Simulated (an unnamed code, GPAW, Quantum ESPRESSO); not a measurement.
# Bands by layer and vacuum level of monolayer SnSeS, part 5 of 9

Aim: the bands that angle-resolved photoemission would see on monolayer SnSeS, and the vacuum level. Spin–orbit coupling is left out of the bands unless a step names it.

unnamed code, Quantum ESPRESSO 7.5 and GPAW 26.7.0; DFT, LDA, plane-wave PAW, default files, scalar-relativistic (the session's first sound run).

So far. Step 4 (Layer-resolved bands, DOS and potential): The largest force component on a free atom is 0.098 eV/Å. The relaxation held a dispersion term that this run leaves out, so the two needn't agree; the term doesn't enter the levels.

**7. Projected DOS and spectra**

Level of this step: DFT, LDA, plane waves, ultrasoft GBRV pseudopotentials, scalar-relativistic (Quantum ESPRESSO).

projwfc.x splits the states by atom and shell, which the spectra need, since each shell has its own cross section.

File projwfc.in:

```
&projwfc
  prefix = 'pes'
  outdir = './tmp'
  filpdos = 'pes'
  ngauss = 0
  degauss = 0.00882
  DeltaE = 0.05
  Emin = -31.39
  Emax = 10.61
/
```

Launch:

```console
$ OMP_NUM_THREADS=1 mpirun -n 4 projwfc.x -in projwfc.in > projwfc.out
```

The program printed:

```text
[banner, memory and clock lines left out]
Program PROJWFC v.7.5 starts

          URL

     ./tmp/pes.save/

     IMPORTANT: XC functional enforced from input :
     Exchange-correlation= PZ
                           (   1   1   0   0   0   0   0)
     Any further DFT definition will be discarded
     Please, verify this is what you really want

     negative rho (up, down):  2.354E-04 0.000E+00

     Adding external electric field

     Computed dipole along edir(3) :
        Dipole               -0.0359 Ry au,         -0.0913 Debye
        Dipole field         -0.0003 Ry au,

        Potential amp.        0.0209 Ry
        Total length         32.7184 bohr

     Gaussian broadening (read from input): ngauss,degauss=   0    0.008820

     Calling projwave ....
     one sub-group per band group will be used

     linear algebra parallelized on   4 procs

  Problem Sizes
  natomwfc =           17
  nx       =            9
  nbnd     =           21
  nkstot   =           74
  npwx     =         1539
  nkb      =           54

     Atomic states used for projection
     (read from pseudopotential files):

     state #   1: atom   1 (S  ), wfc  1 (l=0 m= 1)
     state #   2: atom   1 (S  ), wfc  2 (l=1 m= 1)
     state #   3: atom   1 (S  ), wfc  2 (l=1 m= 2)
     state #   4: atom   1 (S  ), wfc  2 (l=1 m= 3)
     state #   5: atom   2 (Sn ), wfc  1 (l=2 m= 1)
     state #   6: atom   2 (Sn ), wfc  1 (l=2 m= 2)
     state #   7: atom   2 (Sn ), wfc  1 (l=2 m= 3)
     state #   8: atom   2 (Sn ), wfc  1 (l=2 m= 4)
     state #   9: atom   2 (Sn ), wfc  1 (l=2 m= 5)
     state #  10: atom   2 (Sn ), wfc  2 (l=0 m= 1)
     state #  11: atom   2 (Sn ), wfc  3 (l=1 m= 1)
     state #  12: atom   2 (Sn ), wfc  3 (l=1 m= 2)
     state #  13: atom   2 (Sn ), wfc  3 (l=1 m= 3)
     state #  14: atom   3 (Se ), wfc  1 (l=0 m= 1)
     state #  15: atom   3 (Se ), wfc  2 (l=1 m= 1)
     state #  16: atom   3 (Se ), wfc  2 (l=1 m= 2)
     state #  17: atom   3 (Se ), wfc  2 (l=1 m= 3)

 k =   0.0000000000  0.0000000000  0.0000000000
==== e(   1) =   -23.00008 eV ====
     psi = 0.622*[#   8]+0.192*[#   9]+0.138*[#   7]+0.043*[#   6]+0.002*[#   4]
          +0.001*[#  17]
    |psi|^2 = 1.000
==== e(   2) =   -23.00008 eV ====
     psi = 0.622*[#   9]+0.192*[#   8]+0.138*[#   6]+0.043*[#   7]+0.002*[#   3]
          +0.001*[#  16]
    |psi|^2 = 1.000
==== e(   3) =   -22.94405 eV ====
     psi = 0.997*[#   5]+0.001*[#   2]
    |psi|^2 = 1.000
==== e(   4) =   -22.92244 eV ====
     psi = 0.808*[#   6]+0.181*[#   9]+0.009*[#   7]+0.002*[#   8]
    |psi|^2 = 1.000
==== e(   5) =   -22.92244 eV ====
     psi = 0.808*[#   7]+0.181*[#   8]+0.009*[#   6]+0.002*[#   9]
    |psi|^2 = 1.000
==== e(   6) =   -15.98847 eV ====
     psi = 0.356*[#  14]+0.308*[#  10]+0.286*[#   1]+0.024*[#  15]+0.023*[#   2]

    |psi|^2 = 0.997
==== e(   7) =   -14.28228 eV ====
     psi = 0.400*[#   1]+0.363*[#  14]+0.233*[#  11]+0.003*[#  10]
    |psi|^2 = 0.999
==== e(   8) =    -7.57703 eV ====
     psi = 0.247*[#  10]+0.242*[#  15]+0.217*[#   2]+0.150*[#   1]+0.134*[#  14]
          +0.002*[#  11]+0.001*[#   5]
    |psi|^2 = 0.993
==== e(   9) =    -3.29167 eV ====
     psi = 0.519*[#   2]+0.439*[#  15]+0.027*[#  11]+0.004*[#   1]+0.004*[#  14]

    |psi|^2 = 0.994
==== e(  10) =    -2.79323 eV ====
     psi = 0.731*[#   4]+0.107*[#   3]+0.105*[#  13]+0.026*[#  17]+0.015*[#  12]
          +0.004*[#  16]
    |psi|^2 = 0.989
==== e(  11) =    -2.79323 eV ====
     psi = 0.731*[#   3]+0.107*[#   4]+0.105*[#  12]+0.026*[#  16]+0.015*[#  13]
          +0.004*[#  17]
    |psi|^2 = 0.989
==== e(  12) =    -1.79975 eV ====
     psi = 0.856*[#  17]+0.066*[#   4]+0.056*[#  13]+0.003*[#  16]+0.002*[#   8]
          +0.001*[#   7]
    |psi|^2 = 0.984
==== e(  13) =    -1.79974 eV ====
     psi = 0.856*[#  16]+0.066*[#   3]+0.056*[#  12]+0.003*[#  17]+0.002*[#   9]
          +0.001*[#   6]
    |psi|^2 = 0.984
==== e(  14) =     0.00751 eV ====
     psi = 0.408*[#  10]+0.210*[#  15]+0.208*[#   2]+0.065*[#   1]+0.027*[#  11]
          +0.014*[#  14]
    |psi|^2 = 0.931
==== e(  15) =     1.45289 eV ====
     psi = 0.643*[#  11]+0.115*[#  14]+0.081*[#   1]+0.049*[#  15]+0.012*[#  10]

    |psi|^2 = 0.900
==== e(  16) =     3.00649 eV ====
     psi = 0.604*[#  12]+0.150*[#  13]+0.074*[#  16]+0.062*[#   3]+0.018*[#  17]
          +0.015*[#   4]
    |psi|^2 = 0.924
[...]
psi = 0.604*[#  13]+0.150*[#  12]+0.074*[#  17]+0.062*[#   4]+0.018*[#  16]
          +0.015*[#   3]
[...]
psi = 0.004*[#  10]
[...]
psi = 0.004*[#  11]
[...]
psi = 0.001*[#  10]
[...]
psi = 0.006*[#  11]
[...]
k =   0.0000000000  0.0962250449  0.0000000000
[...]
psi = 0.786*[#   8]+0.207*[#   7]+0.002*[#   4]+0.002*[#  17]+0.001*[#   5]

[...]
psi = 0.789*[#   9]+0.206*[#   6]+0.002*[#   3]+0.002*[#  16]
[...]
psi = 0.992*[#   5]+0.005*[#   7]+0.001*[#   2]
[...]
psi = 0.785*[#   7]+0.210*[#   8]+0.004*[#   5]
[...]
psi = 0.792*[#   6]+0.208*[#   9]
[...]
psi = 0.353*[#  14]+0.292*[#  10]+0.283*[#   1]+0.022*[#  15]+0.021*[#   2]
          +0.019*[#  13]+0.004*[#  17]+0.003*[#   4]
[...]
psi = 0.404*[#   1]+0.367*[#  14]+0.223*[#  11]+0.002*[#  10]
[...]
psi = 0.261*[#  10]+0.229*[#  15]+0.206*[#   2]+0.152*[#   1]+0.135*[#  14]
          +0.005*[#   4]+0.003*[#  17]+0.002*[#  11]+0.001*[#   5]
[...]
+0.021*[#  10]+0.004*[#  11]+0.004*[#   1]+0.001*[#   8]
[...]
+0.009*[#  17]+0.009*[#   1]+0.006*[#  14]+0.003*[#  10]
[...]
psi = 0.755*[#   3]+0.151*[#  12]+0.081*[#  16]+0.001*[#   9]
[...]
+0.018*[#  14]+0.014*[#  10]+0.012*[#   2]+0.006*[#   1]+0.002*[#   8]
          +0.001*[#   7]
[...]
+0.052*[#   1]+0.030*[#  11]+0.008*[#  14]
[...]
+0.045*[#  15]+0.020*[#   4]+0.012*[#  10]+0.001*[#   2]
[...]
+0.010*[#  15]+0.009*[#   1]+0.007*[#   2]+0.002*[#  10]
[...]
psi = 0.740*[#  12]+0.102*[#  16]+0.087*[#   3]
[...]
+0.001*[#  15]
[...]
psi = 0.010*[#  13]+0.005*[#  11]+0.002*[#  14]
[...]
psi = 0.012*[#  13]+0.001*[#  10]
[...]
psi = 0.010*[#  11]+0.002*[#   1]+0.001*[#  14]
[...]
+0.004*[#  10]
[...]
psi = 0.593*[#  12]+0.162*[#  16]+0.156*[#   3]
[...]
+0.004*[#  17]+0.001*[#  14]
[...]
k =   0.0833333333  0.0481125224  0.0000000000
[...]
+0.001*[#   5]+0.001*[#  16]
[...]
+0.001*[#  17]
[...]
+0.003*[#   3]+0.002*[#  16]+0.002*[#  11]+0.001*[#   5]+0.001*[#   4]

[...]
+0.054*[#  16]+0.031*[#  13]+0.021*[#  10]+0.018*[#  17]+0.004*[#  11]
          +0.004*[#   1]
[...]
+0.014*[#  12]+0.009*[#   1]+0.007*[#  16]+0.006*[#  14]+0.005*[#  13]
          +0.003*[#  10]+0.002*[#  17]
[...]
+0.025*[#  12]+0.025*[#  15]+0.018*[#  14]+0.014*[#  10]+0.012*[#   2]
[...]
+0.042*[#  16]+0.030*[#  11]+0.020*[#   4]+0.014*[#  17]+0.008*[#  14]

[...]
+0.005*[#   4]+0.001*[#   2]
[...]
+0.007*[#   2]+0.002*[#  10]
[...]
+0.001*[#   2]+0.001*[#  15]
[...]
psi = 0.009*[#  12]+0.003*[#  13]+0.001*[#  10]
[...]
psi = 0.010*[#  11]+0.002*[#   1]+0.001*[#  14]
[...]
k =   0.0833333333  0.1443375673  0.0000000000
[...]
+0.002*[#   3]+0.001*[#  16]
[...]
+0.002*[#  17]+0.001*[#   7]
[...]
k =   0.0833333333  0.2405626122  0.0000000000
[...]
k =   0.0833333333  0.3367876570  0.0000000000
[...]
k =   0.0833333333  0.4330127019  0.0000000000
[...]
psi = 0.002*[#  10]
[...]
k =   0.0833333333  0.5292377467  0.0000000000
[...]
k =   0.0833333333 -0.5292377467  0.0000000000
[...]
k =   0.0833333333 -0.4330127019  0.0000000000
[...]
psi = 0.002*[#  10]
[...]
k =   0.0833333333 -0.3367876570  0.0000000000
[...]
psi = 0.009*[#  12]+0.003*[#  13]+0.001*[#  10]
[...]
psi = 0.010*[#  11]+0.002*[#   1]+0.001*[#  14]
[...]
psi = 0.524*[#   7]+0.225*[#   8]+0.175*[#   6]+0.075*[#   9]
[...]
k =   0.1666666667  0.2886751346  0.0000000000
[...]
psi = 0.427*[#   7]+0.321*[#   8]+0.142*[#   6]+0.107*[#   9]
[...]
psi = 0.004*[#  11]+0.003*[#   2]+0.002*[#   4]+0.002*[#  15]
[...]
k =   0.1666666667  0.3849001794  0.0000000000
[...]
+0.004*[#  14]+0.004*[#   5]+0.002*[#   2]+0.001*[#  15]
[...]
k =   0.1666666667  0.4811252243  0.0000000000
[...]
+0.006*[#   1]+0.005*[#  14]+0.002*[#   2]+0.002*[#  15]
[...]
+0.002*[#   3]+0.001*[#  16]+0.001*[#   1]+0.001*[#  14]
[...]
psi = 0.566*[#   9]+0.230*[#   6]+0.202*[#   5]
[...]
==== e(  13
[... cut ...]
[#  17]
[...]
psi = 0.009*[#  11]+0.002*[#   3]+0.002*[#  12]+0.001*[#   1]
[...]
psi = 0.002*[#  12]
[...]
k =   0.3333333333 -0.0962250449  0.0000000000
[...]
+0.004*[#   1]+0.004*[#  14]+0.001*[#   2]+0.001*[#  15]
[...]
psi = 0.562*[#   5]+0.319*[#   8]+0.117*[#   7]+0.001*[#   6]
[...]
k =   0.3333333333  0.0000000000  0.0000000000
[...]
psi = 0.569*[#   6]+0.428*[#   9]
[...]
psi = 0.423*[#   5]+0.377*[#   7]+0.198*[#   8]
[...]
psi = 0.534*[#   5]+0.340*[#   8]+0.125*[#   7]
[...]
+0.058*[#  15]+0.057*[#  13]+0.020*[#  14]+0.016*[#   1]
[...]
+0.003*[#  17]+0.002*[#   1]+0.002*[#   2]
[...]
+0.004*[#   2]+0.004*[#  12]+0.002*[#   4]
[...]
psi = 0.004*[#  11]+0.003*[#   3]+0.003*[#   2]+0.002*[#  15]
[...]
k =   0.3333333333  0.0962250449  0.0000000000
[...]
+0.004*[#   1]+0.004*[#  14]+0.001*[#   2]+0.001*[#  15]
[...]
psi = 0.562*[#   5]+0.319*[#   8]+0.117*[#   7]+0.001*[#   6]
[...]
+0.021*[#   1]+0.003*[#  10]+0.001*[#   9]
[...]
+0.002*[#   1]+0.001*[#   6]+0.001*[#   7]
[...]
+0.003*[#  14]+0.002*[#   4]
[...]
+0.001*[#  14]
[...]
+0.002*[#  17]+0.001*[#   2]+0.001*[#  14]
[...]
+0.001*[#   2]+0.001*[#  15]
[...]
k =   0.4166666667  0.2405626122  0.0000000000
[...]
+0.006*[#   1]+0.005*[#  14]+0.002*[#   2]+0.002*[#  15]
[...]
+0.001*[#  17]
[...]
psi = 0.593*[#   8]+0.198*[#   9]+0.157*[#   7]+0.052*[#   6]
[...]
+0.003*[#  17]+0.002*[#   4]
[...]
+0.002*[#  16]+0.002*[#   7]+0.001*[#   8]
[...]
+0.002*[#  13]
[...]
+0.064*[#  17]+0.055*[#   4]+0.047*[#  15]+0.042*[#  13]+0.032*[#   1]
          +0.026*[#  14]
[...]
+0.062*[#  12]+0.036*[#   1]+0.032*[#  17]+0.029*[#  14]+0.027*[#   4]
          +0.021*[#  13]
[...]
+0.052*[#  16]
[...]
+0.014*[#   4]+0.008*[#  11]+0.004*[#  14]+0.004*[#  10]+0.002*[#  12]
          +0.002*[#   1]+0.001*[#   6]+0.001*[#   9]
[...]
+0.003*[#   7]+0.002*[#  12]
[...]
+0.049*[#   2]+0.045*[#  15]+0.016*[#  12]+0.007*[#   1]+0.005*[#  13]
          +0.004*[#  14]+0.002*[#  11]
[...]
+0.049*[#   1]+0.043*[#  14]+0.011*[#  16]+0.007*[#   3]+0.005*[#  10]
          +0.004*[#  17]+0.002*[#   4]
[...]
psi = 0.151*[#  11]+0.058*[#   3]+0.057*[#  16]+0.055*[#  12]+0.019*[#   4]
          +0.019*[#   2]+0.019*[#  17]+0.018*[#  13]+0.011*[#  15]+0.003*[#  14]
          +0.001*[#   1]
[...]
==== e(  17) =     4.08153 eV ====
     psi = 0.076*[#  11]+0.059*[#  12]+0.042*[#   3]+0.040*[#  15]+0.031*[#   2]
          +0.028*[#  16]+0.020*[#  13]+0.014*[#   4]+0.009*[#  17]+0.007*[#  10]
          +0.003*[#   1]+0.002*[#  14]
    |psi|^2 = 0.332
==== e(  18) =     4.20362 eV ====
     psi = 0.452*[#  13]+0.151*[#  12]+0.120*[#  17]+0.115*[#   4]+0.040*[#  16]
          +0.038*[#   3]
    |psi|^2 = 0.917
==== e(  19) =     6.05544 eV ====
     psi = 0.012*[#  11]+0.006*[#  12]+0.003*[#   2]+0.002*[#  15]+0.002*[#  13]
          +0.002*[#   3]+0.002*[#  16]+0.001*[#  10]
    |psi|^2 = 0.033
==== e(  20) =     6.71632 eV ====
     psi = 0.017*[#  11]+0.015*[#  12]+0.006*[#   3]+0.005*[#  13]+0.004*[#  15]
          +0.003*[#  16]+0.002*[#  10]+0.002*[#   2]+0.002*[#   4]+0.001*[#  17]

    |psi|^2 = 0.060
==== e(  21) =     7.23953 eV ====
     psi = 0.002*[#  10]
    |psi|^2 = 0.005

 k =   0.4166666667  0.3367876570  0.0000000000
==== e(   1) =   -23.07307 eV ====
     psi = 0.356*[#   9]+0.343*[#   6]+0.135*[#   8]+0.131*[#   7]+0.017*[#   5]
          +0.007*[#   1]+0.005*[#  14]+0.002*[#   2]+0.002*[#  15]
    |psi|^2 = 1.000
==== e(   2) =   -22.96854 eV ====
     psi = 0.599*[#   7]+0.194*[#   6]+0.134*[#   8]+0.067*[#   9]+0.002*[#   4]
          +0.001*[#   5]+0.001*[#  17]
    |psi|^2 = 1.000
==== e(   3) =   -22.95879 eV ====
     psi = 0.392*[#   6]+0.291*[#   9]+0.123*[#   8]+0.110*[#   7]+0.082*[#   5]

    |psi|^2 = 1.000
==== e(   4) =   -22.8
```

Numbers from this step:

| Quantity | Value |
| --- | --- |
| gap from the DOS mesh | 0.802 eV |
| share of occupied states in no projected shell | 0.0042 of the occupied states in the window |

The DOS has structure finer than the step of the table below, so its rows give means over 1 eV, whole bins alone (the curve runs from -21.6 to 7.08 eV). Peaks (eV: height): total -21.1: 36, -11.7: 4.92, -1.0: 4.78, 5.4: 5.7; S 3p -2.6: 1.34, -1.0: 2.24, 2.0: 0.66, 5.4: 0.707; Se 4p -2.7: 0.999, -1.4: 1.79, -1.0: 2.32, 5.4: 0.792; Sn 5p -2.9: 0.732, 4.5: 1.6, 5.4: 2.44, 5.8: 1.86; S 3s -11.7: 2.51.

DOS against E, zero at the valence-band maximum; means over each step; 7 of 8 lines; values in states/eV/cell:

```csv
E (eV),total,S 3p,Se 4p,Sn 5p,S 3s,Se 4s,Sn 5s
-21,9.97,0.0117,0.0102,0.00241,0.0107,0.00912,3.7e-4
-20,0,0,0,0,0,0,0
-19,0,0,0,0,0,0,0
-18,0,0,0,0,0,0,0
-17,0,0,0,0,0,0,0
-16,0,0,0,0,0,0,0
-15,0,0,0,0,8.5e-6,1.1e-5,9.1e-6
-14,0.464,0.0122,0.0142,0.0304,0.129,0.163,0.114
-13,0.839,0.0184,0.0220,0.127,0.242,0.322,0.104
-12,2.63,0.0158,0.0137,0.336,1.12,1.07,0.0520
-11,0.0638,3.1e-4,1.6e-4,0.00494,0.0339,0.0226,0.00113
-10,0,0,0,0,0,0,0
-9,0,0,0,0,0,0,0
-8,0.224,0.0462,0.0382,3.0e-4,0.00544,0.00539,0.126
-7,1.04,0.212,0.174,0.00636,0.0661,0.0594,0.518
-6,0.732,0.140,0.136,0.00202,0.104,0.0889,0.256
-5,0.743,0.223,0.225,0.255,0.0188,0.0156,5.9e-4
-4,1.34,0.478,0.376,0.405,0.0267,0.0325,0.00597
-3,2.22,0.891,0.659,0.546,0.0451,0.0358,0.0161
-2,1.43,0.684,0.444,0.243,0.0142,0.0126,0.0102
-1,3.56,1.59,1.78,0.101,0.00910,0.0127,0.0151
0,0.720,0.176,0.505,0.0264,0.00126,8.7e-4,0.00101
1,0.489,0.129,0.131,0.0151,0.00305,0.00151,0.175
2,1.40,0.391,0.384,0.0518,0.0116,0.00270,0.486
3,0.127,0.0312,0.0284,0.0149,0.00304,0.00192,0.0401
4,0.954,0.0766,0.119,0.517,0.0496,0.0417,0.0121
5,2.85,0.345,0.383,1.36,0.0540,0.0458,0.00908
6,3.62,0.323,0.347,1.14,0.0223,0.0246,0.00710
```

[end of part 5 of 9]

[Logs are printed without paths, hosts, clocks, repeated set-up lines and the standing remarks that a program may print on its own settings, such as how far it seeks lower states.]

[Hosts, paths, dates, database ids (printed as entryN), source tags and the programs' standing remarks are cut or masked in the printed files.]

[Maps of the electrostatic potential energy from the unnamed code leave out the sawtooth potential of an applied field or a dipole correction, so their vacuum need not be flat; work functions include it.]
